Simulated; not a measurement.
## VRu (Pm-3m): following an unstable mode

Aim: this structure of VRu (Pm-3m) is to be tested for unstable modes, and one is followed downhill.

Calculated with an electronic-structure code; DFT PBEsol, scalar-relativistic, plane waves, PAW; PAW set soft_1.

## (1) The structure

It takes space group Pm-3m (No. 221, cubic). The conventional cell has a = 2.971 Å, b = 2.971 Å, c = 2.971 Å, α = 90.00°, β = 90.00°, γ = 90.00°. Nearest to V lie 8 Ru at 2.57 Å. Nearest to Ru lie 8 V at 2.57 Å. Farther neighbours are not listed.

## (2) Phonons on a q mesh

The cell comes from relaxations at this level that are not shown. Stability and thermal properties need the whole zone. Linear response on a 4×4×4 q mesh gives force constants as far as a supercell of that size would.

Input file input.yaml:

```yaml
crystal:
  lattice:
    - [2.9712170202, 0.0, 0.0]
    - [0.0, 2.9712170202, 0.0]
    - [0.0, 0.0, 2.9712170202]
  atoms:
    - { symbol: V, position: [0.5, 0.5, 0.5] }
    - { symbol: Ru, position: [0.0, 0.0, 0.0] }
kpoints:
  mp_grid: { grid: [16, 16, 16] }
hamiltonian:
  xc: pbesol
  pseudopotentials: { kind: paw, paw: { folder: soft_1 }, xc_functional: pbe }
scf:
  occupations: { method: gaussian, width: 0.15 }
output:
  eigenvalues: true
phonons:
  method: dfpt
  qmesh: [4, 4, 4]
  temperatures: { t_max: 1000, t_step: 50 }
  qpath:
    path:
      - [[0.0, 0.0, 0.0], [0.0, 0.5, 0.0], [0.5, 0.5, 0.0], [0.0, 0.0, 0.0], [0.5, 0.5, 0.5], [0.0, 0.5, 0.0]]
      - [[0.5, 0.5, 0.5], [0.5, 0.5, 0.0]]
    npoints: 10
```

On the command line:

```
dft run input.yaml --threads 4 --pin off --max-ram 10240MiB --backend cpu --events-out ev --progress --plain --runs-dir out
```

Numbers of over 12 decimals in the logs are rounded to 6 here.

The log of the run:

```text
Engine: dft, aarch64-unknown-linux-gnu
Pseudopotentials: kind: paw
Pseudopotential: V, paw, valence charge 13, recommended cutoff 420 eV (normal), soft_1/V.paw
Pseudopotential: Ru, paw, valence charge 16, recommended cutoff 420 eV (normal), soft_1/Ru.paw
Functional definition: PBEsol
  exchange = pbesol_x
  correlation = pbesol_c
Crystal: 2 atoms, lattice volume = 26.230 Å³
Basis set: ecut = 420 eV, 485 PW (Γ), exchange–correlation on 40×40×40 points (8 copies of the dense FFT grid, shifted against one another)
Bands: 19, of which v1, the nominal top of the filled ones, is band 15 counted from 1 (14 counted from 0)
Symmetry: 48 space group operations
k-points: 165 of 4096
Non-local potential: V, projectors of the file, l = 0: 3, l = 1: 2, l = 2: 3, l = 3: 1
Non-local potential: Ru, projectors of the file, l = 0: 3, l = 1: 2, l = 2: 2, l = 3: 1
PAW form: soft (Blöchl's): semilocal exchange-correlation on the pseudo side does not see the compensation charge
PAW frozen core: V, regenerated for the run's functional, and the local potential with it (the file was generated under x = pbe(κ = 0.804, μ = 0.219515), c = pbe(β = 0.066725))
PAW frozen core: Ru, regenerated for the run's functional, and the local potential with it (the file was generated under x = pbe(κ = 0.804, μ = 0.219515), c = pbe(β = 0.066725))
PAW one-centre angular grid: V, 590 points (default); XC on 64 Gauss nodes
PAW one-centre angular grid: Ru, 590 points (default); XC on 64 Gauss nodes
Initial density: superposition of atomic densities (chi_scale 0.1, normalization cell, long waves kept (reshape's long-wave potential 0.00 eV rms))
Initial wavefunctions: pseudopotential atomic-orbital guess
Functional: x = pbesol(κ = 0.804, μ = 0.123457), c = pbesol(β = 0.046)
SCF iter   1: F=—  HF=-8707.684047 eV  |F-HF|=—  |Δ(HF+E_count)|=         —  Δρ=3.70e-1  dr2=5.68e1  ethr=3.10e-3  ⟨swp⟩=4.9  Hψ=12612  notcnv=0
preconditioner: auto → none  [metal: Δε(μ)=0.029 eV  Ē_g=4.818 eV  σ=0.150 eV  W_gap=0.11  n_scr=6 (ndim 8)  ℏωp=26.1 eV  f_vac=0.000  D(μ)=2.35/eV (n_scr^D=26)  sad-step TF]
SCF iter   2: F=—  HF=-8705.354605 eV  |F-HF|=—  |Δ(HF+E_count)|=    2.33e0  Δρ=3.17e-1  dr2=4.13e1  ethr=3.10e-3  ⟨swp⟩=2.4  Hψ=7307  notcnv=0  defer=2
SCF iter   3: F=—  HF=-8702.502394 eV  |F-HF|=—  |Δ(HF+E_count)|=    2.85e0  Δρ=5.70e-2  dr2=1.08e0  ethr=3.10e-3  ⟨swp⟩=3.0  Hψ=7144  notcnv=0  defer=2
SCF iter   4: F=—  HF=-8702.296090 eV  |F-HF|=—  |Δ(HF+E_count)|=   2.06e-1  Δρ=1.84e-2  dr2=5.68e-2  ethr=3.10e-3  ⟨swp⟩=2.7  Hψ=6544  notcnv=0  defer=2
SCF iter   5: F=—  HF=-8702.293421 eV  |F-HF|=—  |Δ(HF+E_count)|=   2.67e-3  Δρ=1.02e-2  dr2=3.71e-2  ethr=1.96e-4  ⟨swp⟩=2.0  Hψ=6286  notcnv=0  defer=1
SCF iter   6: F=—  HF=-8702.290381 eV  |F-HF|=—  |Δ(HF+E_count)|=   3.04e-3  Δρ=4.44e-3  dr2=7.69e-3  ethr=1.28e-4  ⟨swp⟩=1.0  Hψ=3141  notcnv=0  defer=1
SCF iter   7: F=—  HF=-8702.289748 eV  |F-HF|=—  |Δ(HF+E_count)|=   6.33e-4  Δρ=1.42e-3  dr2=7.82e-4  ethr=2.65e-5  ⟨swp⟩=1.0  Hψ=3135  notcnv=0  defer=1
SCF iter   8: F=—  HF=-8702.289686 eV  |F-HF|=—  |Δ(HF+E_count)|=   6.19e-5  Δρ=2.34e-4  dr2=1.91e-5  ethr=2.70e-6  ⟨swp⟩=1.1  Hψ=3147  notcnv=0  defer=1
SCF iter   9: F=—  HF=-8702.289686 eV  |F-HF|=—  |Δ(HF+E_count)|=   3.18e-7  Δρ=2.84e-5  dr2=1.43e-7  ethr=6.59e-8  ⟨swp⟩=2.1  Hψ=3792  notcnv=0  defer=1
SCF iter  10: F=—  HF=-8702.289689 eV  |F-HF|=—  |Δ(HF+E_count)|=   2.88e-6  Δρ=1.13e-5  dr2=3.53e-8  ethr=4.92e-10  ⟨swp⟩=2.4  Hψ=5271  notcnv=0  defer=2
SCF iter  11: F=—  HF=-8702.289689 eV  |F-HF|=—  |Δ(HF+E_count)|=   5.52e-9  Δρ=4.15e-7  dr2=5.94e-11  ethr=1.22e-10  ⟨swp⟩=2.3  Hψ=4262  notcnv=0  defer=2
SCF iter  12: F=-8702.289689 eV  HF=-8702.289689 eV  |F-HF|=0.00e0  |Δ(HF+E_count)|=  9.09e-12  Δρ=4.70e-8  dr2=2.29e-13  ethr=1.00e-12  ⟨swp⟩=5.2  Hψ=12282  notcnv=0
the search or the solves at the SCF's close seem to have found levels that the self-consistency loop had missed (the run counts 4). By its estimate they hold under 1e-12 electrons; where the run keeps them, the occupations were computed again with them
SCF 1 converged in 12 iterations: F = -8702.289689 eV  dr2 = 2.29e-13
  greatest PAW one-centre occupation: 1.000 electrons in one spin orbital (limit 2), on the V atom at site 0 (counted from 0), in its partial waves of l = 0
phonons: the bands overlap, so this run is a metal and interpolates without the dipole-dipole term. If the crystal is really an insulator or semiconductor, its LO-TO splitting is missing
NSCF: frozen V_eff on 165 k-points
NSCF: frozen V_eff on 405 k-points
DFPT response loops at q = (0, 0, 0) (fractional): preconditioner auto → Kerker (q_TF=auto, 2.774 Å⁻¹) (partly filled bands, converged f_vac=0.000); β = 1.00, the filter's whole step (`scf.mixing.beta` (0.50) is not read by the response loops under this deck's `scf.mixing.preconditioner`; to damp them name `kerker` or `kerker_dos`, under which they read `scf.mixing.beta`, and type it under 1.00, their step now; both keys bind the ground state too); Broyden in place of MSR1
NSCF: frozen V_eff on 2592 k-points
DFPT response loops at q = (0, 0, 0.25) (fractional): mixed as the last ones told, above
NSCF: frozen V_eff on 1458 k-points
DFPT response loops at q = (0, 0, -0.5) (fractional): mixed as the last ones told, above
NSCF: frozen V_eff on 4608 k-points
DFPT response loops at q = (0, 0.25, 0.25) (fractional): mixed as the last ones told, above
NSCF: frozen V_eff on 2592 k-points
DFPT response loops at q = (0, 0.25, -0.5) (fractional): mixed as the last ones told, above
NSCF: frozen V_eff on 1458 k-points
DFPT response loops at q = (0, -0.5, -0.5) (fractional): mixed as the last ones told, above
NSCF: frozen V_eff on 4352 k-points
DFPT response loops at q = (0.25, 0.25, 0.25) (fractional): mixed as the last ones told, above
NSCF: frozen V_eff on 4608 k-points
DFPT response loops at q = (0.25, 0.25, -0.5) (fractional): mixed as the last ones told, above
NSCF: frozen V_eff on 2592 k-points
DFPT response loops at q = (0.25, -0.5, -0.5) (fractional): mixed as the last ones told, above
NSCF: frozen V_eff on 810 k-points
DFPT response loops at q = (-0.5, -0.5, -0.5) (fractional): mixed as the last ones told, above
SCF converged after 12 iterations
Free energy (F): -8702.289689 eV
Harris-Foulkes:  -8702.289689 eV  (|F-HF|=0.00e0)
Internal energy: -8702.255113 eV  (E = F + TS)
E sigma→0 (E₀):  -8702.272401 eV
Entropy (-TS):   -0.034576 eV (-17.288 meV/atom)
Fermi energy:    21.266056 eV
--- Per-component energies (eV) ---
  E_band       = -193.712447
  E_kinetic    = 756.649519
  E_local      = -2216.770153  (includes V_loc(G=0)·N_el)
  E_nonlocal   = 496.448720
  E_hartree    = 813.983018
  E_xc         = -284.380005
  E_vxc        = -361.033742  (∫ρ·V_xc dr)
  E_paw        = -4538.194826  (= ΣΔE_a)
  E_vpaw       = -496.974446  (= ΣTr[D̂ρ^β])
  E_aug_tail   = 0.001614  (compensation charges beyond the density's cutoff)
  E_ewald      = -3730.395977
  E_core_change = 0.402976  (= ΣΔE_core)
  E_smearing   = -0.034576  (= −TS)
  E_closure    = 0.000000  (closes the sum)
  Σ components = -8702.289689   (vs F -8702.289689, Δ=0.00e0)
--- Band table (eV; the first three rows and the last of 165) ---
  k-point 0: bands = [... 11 lower, 19.0792, 19.0792, 19.0792, 21.9167, 21.9167, 23.5880, 23.5880, 23.5880]
  k-point 1: bands = [... 11 lower, 19.0675, 19.0675, 19.1103, 21.8403, 21.9446, 23.4397, 23.4397, 23.5415]
  k-point 2: bands = [... 11 lower, 19.0358, 19.0358, 19.2025, 21.6186, 22.0259, 23.0550, 23.0550, 23.4058]
  k-point 164: bands = [... 11 lower, 19.0136, 19.0136, 19.0136, 21.5618, 21.5618, 22.9113, 22.9113, 30.9428]
--- Phonons (Γ-DFPT): 2 representative perturbations + reference (Σ response iterations 6) ---
  ASR residual: 1.876e-5 → 0.000e0 eV/Å²; symmetrization residual: 1.135e-5 eV/Å²
  ASR residual per site (eV/Å²): 4.95e-6 1.88e-5
  Γ frequencies (cm⁻¹): 0.00 0.00 0.00 90.34 90.34 90.34
--- Phonons (arbitrary-q DFPT): 10 irreducible q on the 4×4×4 mesh ---
  q = [0.0000, 0.0000, 0.0000] (star 1, of the zone-centre solve; hermiticity 2.23e-5, symmetrization 1.25e-11): -0.00 0.00 0.00 90.34 90.34 90.34
  q = [0.0000, 0.0000, 0.2500] (star 6, 4 solved perturbations in 4032 linear systems a pass and spin channel, the states on 1296 of 4096 k-point pairs; hermiticity 2.33e-6, symmetrization 1.26e-12): 83.66 83.66 131.27 162.43 162.43 214.05
  q = [0.0000, 0.0000, -0.5000] (star 3, 4 solved perturbations in 2268 linear systems a pass and spin channel, the states on 729 of 4096 k-point pairs; hermiticity 2.93e-8, symmetrization 9.31e-9): 103.43 103.43 173.41 198.04 198.04 241.87
  q = [0.0000, 0.2500, 0.2500] (star 12, 4 solved perturbations in 7056 linear systems a pass and spin channel, the states on 2304 of 4096 k-point pairs; hermiticity 3.56e-6, symmetrization 4.87e-13): 33.38 78.03 100.46 144.77 216.23 223.01
  q = [0.0000, 0.2500, -0.5000] (star 12, 6 solved perturbations on 1296 of 4096 k-point pairs; hermiticity 1.82e-6, symmetrization 2.77e-7): 22.84 60.15 105.83 173.63 251.54 264.97
  q = [0.0000, -0.5000, -0.5000] (star 3, 4 solved perturbations in 2268 linear systems a pass and spin channel, the states on 729 of 4096 k-point pairs; hermiticity 2.30e-7, symmetrization 1.01e-11): 57.62 57.62 81.58 142.66 270.66 270.66
  q = [0.2500, 0.2500, 0.2500] (star 8, 2 solved perturbations on 2176 of 4096 k-point pairs; hermiticity 2.07e-6, symmetrization 3.08e-13): -72.28 87.43 87.43 220.09 220.09 222.45
  q = [0.2500, 0.2500, -0.5000] (star 12, 4 solved perturbations in 7056 linear systems a pass and spin channel, the states on 2304 of 4096 k-point pairs; hermiticity 9.96e-7, symmetrization 8.26e-8): -26.20 62.58 145.02 206.29 229.09 243.84
  q = [0.2500, -0.5000, -0.5000] (star 6, 4 solved perturbations in 4032 linear systems a pass and spin channel, the states on 1296 of 4096 k-point pairs; hermiticity 1.67e-6, symmetrization 4.72e-8): 118.62 118.62 144.93 188.46 252.29 252.29
  q = [-0.5000, -0.5000, -0.5000] (star 1, 2 solved perturbations on 405 of 4096 k-point pairs; hermiticity 4.91e-9, symmetrization 2.46e-9): 187.39 187.39 187.39 191.00 191.00 191.00
  sum rule: each row above includes the acoustic sum rule's correction from the zone centre's row sums; it moved no ω² by more than (0.22 cm⁻¹)²
  mesh force constants: q→R imaginary residual 4.65e-18; ASR residual 1.876e-5 → 0.000e0 eV/Å²; symmetrization residual 4.441e-15 eV/Å²
  interpolated dispersion: 62 rows × 6 modes
  density of states and harmonic sums: on the 24×24×24 q-mesh, interpolated from the force constants of a 4×4×4 supercell (no non-analytic term)
  largest difference from the sums on the solved wave vectors: F 1.98e-2 eV, S 2.76e-5 and C_V 7.84e-6 eV/K
  zero-point energy: 0.054475 eV/cell   skipped modes (ω ≤ 0): 105, of them read as no rigid motion or as one in doubt: 102 (2.691e-1 modes/cell left out, lowest -72.28 cm⁻¹)   left out of the sums: 4.49e-2 of the cell's modes: C_V's classical limit lies that fraction below 3 k_B per atom; for a crystal, a wire or a layer, F and S can be off by more, and a phonons.interpolated_qmesh denser along its periods is the remedy for the sampling
```

Wall time 7.6 min (4 threads of Arm Neoverse V1, shared host); peak memory 3.1 GiB; 29 min of CPU time.

Numbers from this step:

```yaml
volume_per_atom: 13.12 Å³
gap_on_the_k_mesh: 0 eV
sum_rule_residual_before_enforcement: 1.88e-5 eV/Å²
lowest_frequency_on_the_path: -72.28 cm⁻¹
point_group: m-3m
highest_frequency_on_the_path_or_at_a_solved_wavevector: 270.7 cm⁻¹
highest_optical_mode_at_the_zone_centre_no_lo_to_term: 90.34 cm⁻¹
lowest_optical_zone_centre_mode: 90.34 cm⁻¹
lowest_mode_on_the_q_mesh_acoustic_modes_at_gamma_apart: -72.28 cm⁻¹
```

Frequencies (cm⁻¹) solved at each irreducible wavevector; negative means imaginary. Frequencies by wavevector, by row:

| q in reciprocal lattice units | star | mode 1 | mode 2 | mode 3 | mode 4 | mode 5 | mode 6 |
| --- | --- | --- | --- | --- | --- | --- | --- |
| 0 0 0 | 1 | 0 | 0 | 0 | 90.3 | 90.3 | 90.3 |
| 0 0 0.25 | 6 | 83.7 | 83.7 | 131.3 | 162.4 | 162.4 | 214.1 |
| 0 0 -0.5 | 3 | 103.4 | 103.4 | 173.4 | 198 | 198 | 241.9 |
| 0 0.25 0.25 | 12 | 33.4 | 78 | 100.5 | 144.8 | 216.2 | 223 |
| 0 0.25 -0.5 | 12 | 22.8 | 60.1 | 105.8 | 173.6 | 251.5 | 265 |
| 0 -0.5 -0.5 | 3 | 57.6 | 57.6 | 81.6 | 142.7 | 270.7 | 270.7 |
| 0.25 0.25 0.25 | 8 | -72.3 | 87.4 | 87.4 | 220.1 | 220.1 | 222.4 |
| 0.25 0.25 -0.5 | 12 | -26.2 | 62.6 | 145 | 206.3 | 229.1 | 243.8 |
| 0.25 -0.5 -0.5 | 6 | 118.6 | 118.6 | 144.9 | 188.5 | 252.3 | 252.3 |
| -0.5 -0.5 -0.5 | 1 | 187.4 | 187.4 | 187.4 | 191 | 191 | 191 |

Interpolated from a 4×4×4 q mesh. The phonon branches at the labelled points (cm⁻¹):

| point | branch 1 | branch 2 | branch 3 | branch 4 | branch 5 | branch 6 |
| --- | --- | --- | --- | --- | --- | --- |
| Γ | 0 | 0 | 0 | 90 | 90 | 90 |
| halfway | 84 | 84 | 131 | 162 | 162 | 214 |
| X | 103 | 103 | 173 | 198 | 198 | 242 |
| halfway | 23 | 60 | 106 | 174 | 252 | 265 |
| M | 58 | 58 | 82 | 143 | 271 | 271 |
| halfway | 33 | 78 | 100 | 145 | 216 | 223 |
| Γ | 0 | 0 | 0 | 90 | 90 | 90 |
| halfway | -72 | 87 | 87 | 220 | 220 | 222 |
| R | 187 | 187 | 187 | 191 | 191 | 191 |
| halfway | -26 | 63 | 145 | 206 | 229 | 244 |
| X | 103 | 103 | 173 | 198 | 198 | 242 |
| jump to R | 187 | 187 | 187 | 191 | 191 | 191 |
| halfway | 119 | 119 | 145 | 188 | 252 | 252 |
| M | 58 | 58 | 82 | 143 | 271 | 271 |

The phonon branches as a text plot (rows in cm⁻¹):

```
    264 |          ********                                   ***
    249 |        ***      ***                       *****   **
    235 |    **** *        **            ***      *****  * *
    221 |   *                *         ******    **    *
    206 |        *                     *     *  ********* *
    192 |     *****           *               ***       ******
    178 |    * **  *           *     **      *   **      ***
    164 |  ** *  *  **         *            *   *  *        * **
    149 |    *        ********  *   *        *   *  *   *  * *  *
    135 | * *                 ***          *     *   *      *
    121 |  *                    *           *     *   *      *
    106 |**    ******      ***** * *     **       *    ***    *
     92 |* * **  *   ** ***   *   * *   *          *    *     ***
     78 |   *      *   *     * **      *   *                   *
     63 | **      *    *           * **            **  *        *
     49 |           *** ** ** ****  *                 *
     35 |**        * *    ****   * *                 **
     21 |*          *    *       *
      6 |                         *
     -8 |                 *
    -22 |                                           *
    -37 |                                **          *
    -51 |                              *
    -65 |                               *
         Γ      X      M          Γ            R        X|R     M
```

Symmetry leaves 10 wavevectors to solve. The lowest mode among them, the acoustic zeros apart, lies at q = (0.25, 0.25, 0.25) and is imaginary, 72.3i cm⁻¹, so the energy falls along it.

## (3) The mode frozen in, largest atomic shift 0 Å

The mode followed lies at q = (0.25, 0.25, 0.25) with frequency 72.3i cm⁻¹, the softest among the wavevectors solved. At small amplitude the distorted cell has space group no. 166 by a symmetry search on the positions. The undistorted cell that holds it gives the zero of energy on the same k mesh.

System of this step: VRu. Symmetry: Pm-3m, No. 221, cubic system. The conventional cell has a = 2.971 Å, b = 2.971 Å, c = 2.971 Å, α = 90.00°, β = 90.00°, γ = 90.00°. Nearest to V lie 8 Ru at 2.57 Å. Nearest to Ru lie 8 V at 2.57 Å. Farther neighbours are not listed.

Input file input.yaml:

```yaml
crystal:
  lattice:
    - [-2.9712170202, 0.0, 2.9712170202]
    - [-2.9712170202, 2.9712170202, 0.0]
    - [-5.9424340403, -2.9712170202, -2.9712170202]
  atoms:
    - { symbol: V, position: [0.875, 0.875, 0.375] }
    - { symbol: V, position: [0.625, 0.625, 0.125] }
    - { symbol: V, position: [0.375, 0.375, 0.875] }
    - { symbol: V, position: [0.125, 0.125, 0.625] }
    - { symbol: Ru, position: [0.25, 0.25, 0.25] }
    - { symbol: Ru, position: [0.0, 0.0, 0.0] }
    - { symbol: Ru, position: [0.75, 0.75, 0.75] }
    - { symbol: Ru, position: [0.5, 0.5, 0.5] }
kpoints:
  mp_grid: { grid: [12, 12, 12] }
hamiltonian:
  xc: pbesol
  pseudopotentials: { kind: paw, paw: { folder: soft_1 }, xc_functional: pbe }
scf:
  occupations: { method: gaussian, width: 0.15 }
output:
  forces: true
  stress: true
  eigenvalues: true
```

The log of the run:

```text
[...]
Crystal: 8 atoms, lattice volume = 104.921 Å³
Basis set: ecut = 420 eV, 1973 PW (Γ), exchange–correlation on 60×60×100 points (8 copies of the dense FFT grid, shifted against one another)
Bands: 70, of which v1, the nominal top of the filled ones, is band 58 counted from 1 (57 counted from 0)
Symmetry: 48 space group operations
[...]
k-points: 189 of 1728
[...]
k-point 0: bands = [... 54 lower, 19.0792, 19.0792, 21.5620, 21.5620, 21.9163, 21.9163, 21.9180, 21.9180, ... 8 higher]
  k-point 1: bands = [... 54 lower, 19.0690, 19.1017, 21.5679, 21.5679, 21.8777, 21.8777, 21.9083, 21.9083, ... 8 higher]
  k-point 2: bands = [... 54 lower, 19.0382, 19.1683, 21.5852, 21.5852, 21.8336, 21.8336, 21.8861, 21.8861, ... 8 higher]
  k-point 188: bands = [... 54 lower, 19.4407, 19.4407, 21.1163, 21.1163, 21.1539, 21.1539, 21.2687, 21.2687, ... 8 higher]
[key lines of the parts left out:]
SCF converged after 9 iterations
Free energy (F): -34809.158539 eV
Fermi energy:    21.264105 eV
P = ⅓ Tr σ = -0.0045 GPa (-0.045 kbar)
```

Run time: 28 s. Hardware: 4 threads; peak memory 1.2 GiB.

This run has no spin polarisation, although V can carry a moment.

Numbers from this step:

- pressure: -0.004533 GPa
- energy from the undistorted cell: 0 meV/atom

## (4) The mode frozen in, largest atomic shift 0.08 Å

The atoms are moved along the unstable eigenvector, the largest shift by 0.08 Å, with the cell fixed.

input.yaml, the sections that differ from step 3:

```yaml
crystal:
  lattice:
    - [-2.9712170202, 0.0, 2.9712170202]
    - [-2.9712170202, 2.9712170202, 0.0]
    - [-5.9424340403, -2.9712170202, -2.9712170202]
  atoms:
    - { symbol: V, position: [0.8788862881, 0.8788862881, 0.3633411357] }
    - { symbol: V, position: [0.625, 0.625, 0.125] }
    - { symbol: V, position: [0.3711137119, 0.3711137119, 0.8866588643] }
    - { symbol: V, position: [0.125, 0.125, 0.625] }
    - { symbol: Ru, position: [0.2474265049, 0.2474265049, 0.2577204854] }
    - { symbol: Ru, position: [0.0025734951, 0.0025734951, -0.0077204854] }
    - { symbol: Ru, position: [0.7525734951, 0.7525734951, 0.7422795146] }
    - { symbol: Ru, position: [0.4974265049, 0.4974265049, 0.5077204854] }
# kpoints, hamiltonian, scf, output: as in step 3
```

The log of the run:

```text
[...]
Crystal: 8 atoms, lattice volume = 104.921 Å³
Basis set: ecut = 420 eV, 1973 PW (Γ), exchange–correlation on 60×60×100 points (8 copies of the dense FFT grid, shifted against one another)
Bands: 70, of which v1, the nominal top of the filled ones, is band 58 counted from 1 (57 counted from 0)
Symmetry: 12 space group operations
[...]
k-points: 189 of 1728
[...]
k-point 0: bands = [... 54 lower, 19.1205, 19.1731, 21.5113, 21.5113, 21.8287, 21.8287, 21.8891, 21.8891, ... 8 higher]
  k-point 1: bands = [... 54 lower, 19.1104, 19.1991, 21.5138, 21.5138, 21.8189, 21.8189, 21.8494, 21.8494, ... 8 higher]
  k-point 2: bands = [... 54 lower, 19.0798, 19.2810, 21.5197, 21.5197, 21.7946, 21.7946, 21.8010, 21.8010, ... 8 higher]
  k-point 188: bands = [... 54 lower, 19.4419, 19.4520, 20.9373, 21.0148, 21.1608, 21.1794, 21.2585, 21.4154, ... 8 higher]
[key lines of the parts left out:]
SCF converged after 10 iterations
Free energy (F): -34809.165856 eV
Fermi energy:    21.226691 eV
P = ⅓ Tr σ = 0.2264 GPa (2.264 kbar)
```

The job ended after 25 s (4 threads; peak memory 1.2 GiB; 97 s of CPU time).

This step gave:

- pressure: 0.2264 GPa
- energy from the undistorted cell: -1.373 meV/atom

The energy, extrapolated to zero smearing, is -1.37 meV/atom against the undistorted cell.

The run ends at a pressure of 0.23 GPa, with forces up to 0.15 eV/Å.

(Part 1 of 2 ends here.)

[Logs are printed without paths, hosts, clocks, repeated set-up lines and the standing remarks that a program may print on its own settings, such as how far it seeks lower states.]

[Hosts, paths, dates, database ids (printed as entryN), source tags and the programs' standing remarks are cut or masked in the printed files.]
